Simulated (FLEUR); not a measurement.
# NbRu: energy against a fixed spin moment

Aim: the energy of NbRu as a function of its total spin moment.

Main program and level: FLEUR MaX-R8.1; PBE; all-electron FLAPW, Dirac cores, scalar-relativistic bands.

Most raw output is cut from this account.

## Step 1: The starting structure

Symmetry: Pm-3m, No. 221, cubic system. The conventional cell has a = 3.184 Å, b = 3.184 Å, c = 3.184 Å, α = 90.00°, β = 90.00°, γ = 90.00°. Nearest to Nb lie 8 Ru at 2.76 Å. Nearest to Ru lie 8 Nb at 2.76 Å. Farther neighbours are not listed.

Structure file:

```cif
data_structure
_symmetry_space_group_name_H-M 'P 1'
_symmetry_Int_Tables_number 1
_cell_length_a 3.1840
_cell_length_b 3.1840
_cell_length_c 3.1840
_cell_angle_alpha 90.000
_cell_angle_beta 90.000
_cell_angle_gamma 90.000
_cell_volume 32.28
loop_
_atom_site_label
_atom_site_type_symbol
_atom_site_fract_x
_atom_site_fract_y
_atom_site_fract_z
_atom_site_occupancy
Nb1 Nb 0.00000 0.00000 0.00000 1
Ru2 Ru 0.50000 0.50000 0.50000 1
```

## Step 2: Unconstrained state

The free run tells which range of moments is worth scanning.

inpgen writes inp.xml from crystal.txt; cutoffs, mixing, functional, smearing and local orbitals are then set in the file. The k list default-1 (kpts.xml, not shown) is a Γ-centred 8×8×8 mesh; where the ranks do not divide the number of points, some are split in two of half the weight.

Input file inp.xml:

```
<?xml version="1.0" encoding="UTF-8" standalone="no"?>
<fleurInput fleurInputVersion="0.39">
   <comment>
      NbRu
   </comment>
   <calculationSetup>
      <cutoffs Kmax="3.6" Gmax="10.8" GmaxXC="10.8" numbands="0"/>
      <scfLoop itmax="90" minDistance="0.00002" maxIterBroyd="15" imix="Anderson" alpha="0.05" precondParam="0.0" spinf="2.0" sdNocoIR="T"/>
      <coreElectrons ctail="T" frcor="F" kcrel="0" coretail_lmax="0"/>
      <xcFunctional name="pbe" relativisticCorrections="F"/>
      <magnetism jspins="2"/>
      <soc l_soc="F" theta="0.0" phi="0.0" spav="F"/>
      <expertModes spex="0" secvar="F"/>
      <geometryOptimization l_f="F" forcealpha="1.0" forcemix="BFGS" epsdisp="0.00001" epsforce="0.00001"/>
      <ldaU l_linMix="F" mixParam="0.05" spinf="1.0"/>
   </calculationSetup>
   <cell>
      <bzIntegration valenceElectrons="27.0" mode="hist" fermiSmearingEnergy="0.00293995">
         <kPointListSelection listName="default-1"/>
         <xi:include xmlns:xi="http://www.w3.org/2001/XInclude" href="kpts.xml"> </xi:include>
      </bzIntegration>
      <xi:include xmlns:xi="http://www.w3.org/2001/XInclude" href="sym.xml"> </xi:include>
      <bulkLattice scale="1.0">
         <bravaisMatrix>
            <row-1>    6.0168879807264002     0.0000000000000000     0.0000000000000000</row-1>
            <row-2>    0.0000000000000000     6.0168879807264002     0.0000000000000000</row-2>
            <row-3>    0.0000000000000000     0.0000000000000000     6.0168879807264002</row-3>
         </bravaisMatrix>
      </bulkLattice>
   </cell>
   <atomSpecies>
      <species name="Niobium (N1.000" element="Nb" atomicNumber="41">
         <mtSphere radius="2.54" gridPoints="839" logIncrement="0.015"/>
         <atomicCutoffs lmax="10" lnonsphr="8"/>
         <electronConfig flipSpins="F">
            <coreConfig>(1s1/2) (2s1/2) (2p1/2) (2p3/2) (3s1/2) (3p1/2) (3p3/2) (3d3/2) (3d5/2)</coreConfig>
            <valenceConfig>(4s1/2) (4p1/2) (4p3/2) (5s1/2) (4d3/2) (4d5/2)</valenceConfig>
            <stateOccupation state="(5s1/2)" spinUp="0.5" spinDown="0.5"/>
            <stateOccupation state="(4d3/2)" spinUp="0.8" spinDown="0.8"/>
            <stateOccupation state="(4d5/2)" spinUp="1.7" spinDown="0.7"/>
         </electronConfig>
         <energyParameters s="5" p="5" d="4" f="4"/>
         <lo type="SCLO" l="0" n="4" eDeriv="0"/>
         <lo type="SCLO" l="1" n="4" eDeriv="0"/>
      </species>
      <species name="Ruthenium 1.501" element="Ru" atomicNumber="44">
         <mtSphere radius="2.54" gridPoints="839" logIncrement="0.015"/>
         <atomicCutoffs lmax="10" lnonsphr="8"/>
         <electronConfig flipSpins="F">
            <coreConfig>(1s1/2) (2s1/2) (2p1/2) (2p3/2) (3s1/2) (3p1/2) (3p3/2) (4s1/2) (3d3/2) (3d5/2)</coreConfig>
            <valenceConfig>(4p1/2) (4p3/2) (5s1/2) (4d3/2) (4d5/2)</valenceConfig>
            <stateOccupation state="(5s1/2)" spinUp="0.5" spinDown="0.5"/>
            <stateOccupation state="(4d3/2)" spinUp="1.4" spinDown="1.4"/>
            <stateOccupation state="(4d5/2)" spinUp="2.8505" spinDown="1.3495"/>
         </electronConfig>
         <energyParameters s="5" p="5" d="4" f="4"/>
         <lo type="SCLO" l="1" n="4" eDeriv="0"/>
      </species>
   </atomSpecies>
   <atomGroups>
      <atomGroup species="Niobium (N1.000">
         <relPos label="                   1">.0000000000 .0000000000 .0000000000</relPos>
         <force calculate="T" relaxXYZ="TTT"/>
      </atomGroup>
      <atomGroup species="Ruthenium 1.501">
         <relPos label="                   2">1.000/2.000 1.000/2.000 1.000/2.000</relPos>
         <force calculate="T" relaxXYZ="TTT"/>
      </atomGroup>
   </atomGroups>
   <output dos="F" band="F" slice="F">
      <bandDOS minEnergy="-.5*Htr" maxEnergy="0.5*Htr" sigma="0.015" storeEVData="T"/>
      <plotting iplot="0" polar="F">
         <plot TwoD="T" vec1="  1.0  0.0  0.0" vec2="  0.0  1.0  0.0" vec3="  0.0  0.0  1.0" zero="  0.0  0.0  0.0" file="plot"/>
      </plotting>
      <moessbauerParams electricFieldGradient="F" isomerShift="F" coreHyperfine="F" valenceHyperfine="F"/>
   </output>
</fleurInput>
```

Input file crystal.txt:

```
NbRu
&input film=F cartesian=F /
3.18400000000  0.00000000000  0.00000000000
0.00000000000  3.18400000000  0.00000000000
0.00000000000  0.00000000000  3.18400000000
1.8897261246
1.0 1.0 1.0

2
41 0.00000000000  0.00000000000  0.00000000000 : 1.000
44 0.50000000000  0.50000000000  0.50000000000 : 1.501

&kpt div1=8 div2=8 div3=8 gamma=T /
```

On the command line:

```console
$ OMP_NUM_THREADS=1 inpgen -f crystal.txt > inpgen.log  # inp.xml is then edited as shown
$ OMP_NUM_THREADS=1 mpirun -n 4 fleur_MPI > fleur.log
```

Run time: 17 s. Hardware: 4 MPI ranks of Intel Xeon 6975P-C (Granite Rapids), shared host; peak memory 0.26 GiB; 67 s of CPU time.

Numbers from this step:

| Item | Value |
| --- | --- |
| free energy | -227278.8955 eV |
| program's band gap on this mesh (in a metal only a level spacing) | 0.009363 eV |
| final state | non-magnetic |

After 37 cycles the seed has died away: no moment is left.

## Step 3: No spin polarisation

inp.xml, as its differences from that of step 2:

```diff
@@ -10,3 +10,3 @@
       <xcFunctional name="pbe" relativisticCorrections="F"/>
-      <magnetism jspins="2"/>
+      <magnetism jspins="1"/>
       <soc l_soc="F" theta="0.0" phi="0.0" spav="F"/>
@@ -31,3 +31,3 @@
    <atomSpecies>
-      <species name="Niobium (N1.000" element="Nb" atomicNumber="41">
+      <species name="Niobium (Nb)" element="Nb" atomicNumber="41">
          <mtSphere radius="2.54" gridPoints="839" logIncrement="0.015"/>
@@ -37,5 +37,5 @@
             <valenceConfig>(4s1/2) (4p1/2) (4p3/2) (5s1/2) (4d3/2) (4d5/2)</valenceConfig>
-            <stateOccupation state="(5s1/2)" spinUp="0.5" spinDown="0.5"/>
-            <stateOccupation state="(4d3/2)" spinUp="0.8" spinDown="0.8"/>
-            <stateOccupation state="(4d5/2)" spinUp="1.7" spinDown="0.7"/>
+            <stateOccupation state="(5s1/2)" spinUp="0.500000" spinDown="0.500000"/>
+            <stateOccupation state="(4d3/2)" spinUp="0.800000" spinDown="0.800000"/>
+            <stateOccupation state="(4d5/2)" spinUp="1.200000" spinDown="1.200000"/>
          </electronConfig>
@@ -45,3 +45,3 @@
       </species>
-      <species name="Ruthenium 1.501" element="Ru" atomicNumber="44">
+      <species name="Ruthenium (Ru)" element="Ru" atomicNumber="44">
          <mtSphere radius="2.54" gridPoints="839" logIncrement="0.015"/>
@@ -51,5 +51,5 @@
             <valenceConfig>(4p1/2) (4p3/2) (5s1/2) (4d3/2) (4d5/2)</valenceConfig>
-            <stateOccupation state="(5s1/2)" spinUp="0.5" spinDown="0.5"/>
-            <stateOccupation state="(4d3/2)" spinUp="1.4" spinDown="1.4"/>
-            <stateOccupation state="(4d5/2)" spinUp="2.8505" spinDown="1.3495"/>
+            <stateOccupation state="(5s1/2)" spinUp="0.500000" spinDown="0.500000"/>
+            <stateOccupation state="(4d3/2)" spinUp="1.400000" spinDown="1.400000"/>
+            <stateOccupation state="(4d5/2)" spinUp="2.100000" spinDown="2.100000"/>
          </electronConfig>
@@ -60,3 +60,3 @@
    <atomGroups>
-      <atomGroup species="Niobium (N1.000">
+      <atomGroup species="Niobium (Nb)">
          <relPos label="                   1">.0000000000 .0000000000 .0000000000</relPos>
@@ -64,3 +64,3 @@
       </atomGroup>
-      <atomGroup species="Ruthenium 1.501">
+      <atomGroup species="Ruthenium (Ru)">
          <relPos label="                   2">1.000/2.000 1.000/2.000 1.000/2.000</relPos>
```

crystal.txt, as its differences from that of step 2:

```diff
@@ -9,4 +9,4 @@
 2
-41 0.00000000000  0.00000000000  0.00000000000 : 1.000
-44 0.50000000000  0.50000000000  0.50000000000 : 1.501
+41 0.00000000000  0.00000000000  0.00000000000
+44 0.50000000000  0.50000000000  0.50000000000
```

The job ended after 6.3 s (4 MPI ranks; peak memory 0.2 GiB; 25 s of CPU time).

Numbers from this step:

```yaml
free_energy: -227278.8955 eV
program_s_band_gap_on_this_mesh_in_a_metal_only_a_level_spacing: 0.009365 eV
final_state: non-magnetic (no spin polarisation)
```

Its energy lies -0.0 meV a cell from the free run's.

## Step 4: Moment fixed at 0.15 μB

Two Fermi energies hold the total moment; the run starts from the free run's density.

inp.xml, as its differences from that of step 3:

```diff
@@ -10,3 +10,3 @@
       <xcFunctional name="pbe" relativisticCorrections="F"/>
-      <magnetism jspins="1"/>
+      <magnetism jspins="2" fixed_moment="-0.15"/>
       <soc l_soc="F" theta="0.0" phi="0.0" spav="F"/>
@@ -31,3 +31,3 @@
    <atomSpecies>
-      <species name="Niobium (Nb)" element="Nb" atomicNumber="41">
+      <species name="Niobium (N1.000" element="Nb" atomicNumber="41">
          <mtSphere radius="2.54" gridPoints="839" logIncrement="0.015"/>
@@ -37,5 +37,5 @@
             <valenceConfig>(4s1/2) (4p1/2) (4p3/2) (5s1/2) (4d3/2) (4d5/2)</valenceConfig>
-            <stateOccupation state="(5s1/2)" spinUp="0.500000" spinDown="0.500000"/>
-            <stateOccupation state="(4d3/2)" spinUp="0.800000" spinDown="0.800000"/>
-            <stateOccupation state="(4d5/2)" spinUp="1.200000" spinDown="1.200000"/>
+            <stateOccupation state="(5s1/2)" spinUp="0.5" spinDown="0.5"/>
+            <stateOccupation state="(4d3/2)" spinUp="0.8" spinDown="0.8"/>
+            <stateOccupation state="(4d5/2)" spinUp="1.7" spinDown="0.7"/>
          </electronConfig>
@@ -45,3 +45,3 @@
       </species>
-      <species name="Ruthenium (Ru)" element="Ru" atomicNumber="44">
+      <species name="Ruthenium 1.501" element="Ru" atomicNumber="44">
          <mtSphere radius="2.54" gridPoints="839" logIncrement="0.015"/>
@@ -51,5 +51,5 @@
             <valenceConfig>(4p1/2) (4p3/2) (5s1/2) (4d3/2) (4d5/2)</valenceConfig>
-            <stateOccupation state="(5s1/2)" spinUp="0.500000" spinDown="0.500000"/>
-            <stateOccupation state="(4d3/2)" spinUp="1.400000" spinDown="1.400000"/>
-            <stateOccupation state="(4d5/2)" spinUp="2.100000" spinDown="2.100000"/>
+            <stateOccupation state="(5s1/2)" spinUp="0.5" spinDown="0.5"/>
+            <stateOccupation state="(4d3/2)" spinUp="1.4" spinDown="1.4"/>
+            <stateOccupation state="(4d5/2)" spinUp="2.8505" spinDown="1.3495"/>
          </electronConfig>
@@ -60,3 +60,3 @@
    <atomGroups>
-      <atomGroup species="Niobium (Nb)">
+      <atomGroup species="Niobium (N1.000">
          <relPos label="                   1">.0000000000 .0000000000 .0000000000</relPos>
@@ -64,3 +64,3 @@
       </atomGroup>
-      <atomGroup species="Ruthenium (Ru)">
+      <atomGroup species="Ruthenium 1.501">
          <relPos label="                   2">1.000/2.000 1.000/2.000 1.000/2.000</relPos>
```

On the command line:

```console
$ OMP_NUM_THREADS=1 mpirun -n 4 fleur_MPI > fleur.log
```

The job ended after 8.7 s (4 MPI ranks; peak memory 0.24 GiB).

Numbers from this step:

```yaml
magnetization: -0.15 μB
```

Its energy lies +0.4 meV a cell from the free run's.

## Step 5: Moment fixed at 0.3 μB

inp.xml, as its differences from that of step 4:

```diff
@@ -10,3 +10,3 @@
       <xcFunctional name="pbe" relativisticCorrections="F"/>
-      <magnetism jspins="2" fixed_moment="-0.15"/>
+      <magnetism jspins="2" fixed_moment="-0.3"/>
       <soc l_soc="F" theta="0.0" phi="0.0" spav="F"/>
```

Wall time 9.6 s (4 MPI ranks); peak memory 0.26 GiB.

This step gave:

| Item | Value |
| --- | --- |
| magnetization | -0.3 μB |

Its energy lies +2.1 meV a cell from the free run's.

## Step 6: Moment fixed at 0.45 μB

inp.xml, as its differences from that of step 5:

```diff
@@ -10,3 +10,3 @@
       <xcFunctional name="pbe" relativisticCorrections="F"/>
-      <magnetism jspins="2" fixed_moment="-0.3"/>
+      <magnetism jspins="2" fixed_moment="-0.45"/>
       <soc l_soc="F" theta="0.0" phi="0.0" spav="F"/>
```

Run time: 9.8 s. Hardware: 4 MPI ranks; peak memory 0.26 GiB; 38 s of CPU time.

Numbers from this step:

```
magnetization : -0.45 μB
```

Its energy lies +5.9 meV a cell from the free run's.

## Step 7: All moments

The other moments were run in the same way.

The energy over the lowest by total spin moment:

```csv
total spin moment (μB a cell),energy over the lowest (meV a cell)
0.000,0
0.000,0
0.150,0.448
0.300,2.11
0.450,5.88
0.600,13.3
0.750,27.5
0.900,54.7
1.050,99.5
1.200,164
```

Table of moment, largest sphere moment by total spin moment:

| total spin moment (μB a cell) | moment, largest sphere moment (μB) |
| --- | --- |
| 0.000 | 0 |
| 0.000 | 0 |
| 0.150 | 0.113 |
| 0.300 | 0.219 |
| 0.450 | 0.314 |
| 0.600 | 0.394 |
| 0.750 | 0.454 |
| 0.900 | 0.503 |
| 1.050 | 0.554 |
| 1.200 | 0.623 |

## Step 8: What came out

| Quantity | Value |
| --- | --- |
| moment of the free run | 2.2e-6 μB a cell |
| moment of the lowest point | 0 μB a cell |
| energy of the spinless run | 0 meV a cell over the lowest |

In words: The curve is lowest at zero moment. The free run fell to the same state without moments. Opposed orders, which also have no total moment, were not run.

[Logs and program files are shortened in this print: banners, set-up blocks, solver, clock and traceback lines can be left out without a mark of their own.]

[Logs are printed without paths, hosts, clocks, repeated set-up lines and the standing remarks that a program may print on its own settings, such as how far it seeks lower states.]

[Hosts, paths, dates, database ids (printed as entryN), source tags and the programs' standing remarks are cut or masked in the printed files.]

[Where a cell is said to come from a database of computed structures, the database is the Materials Project.]
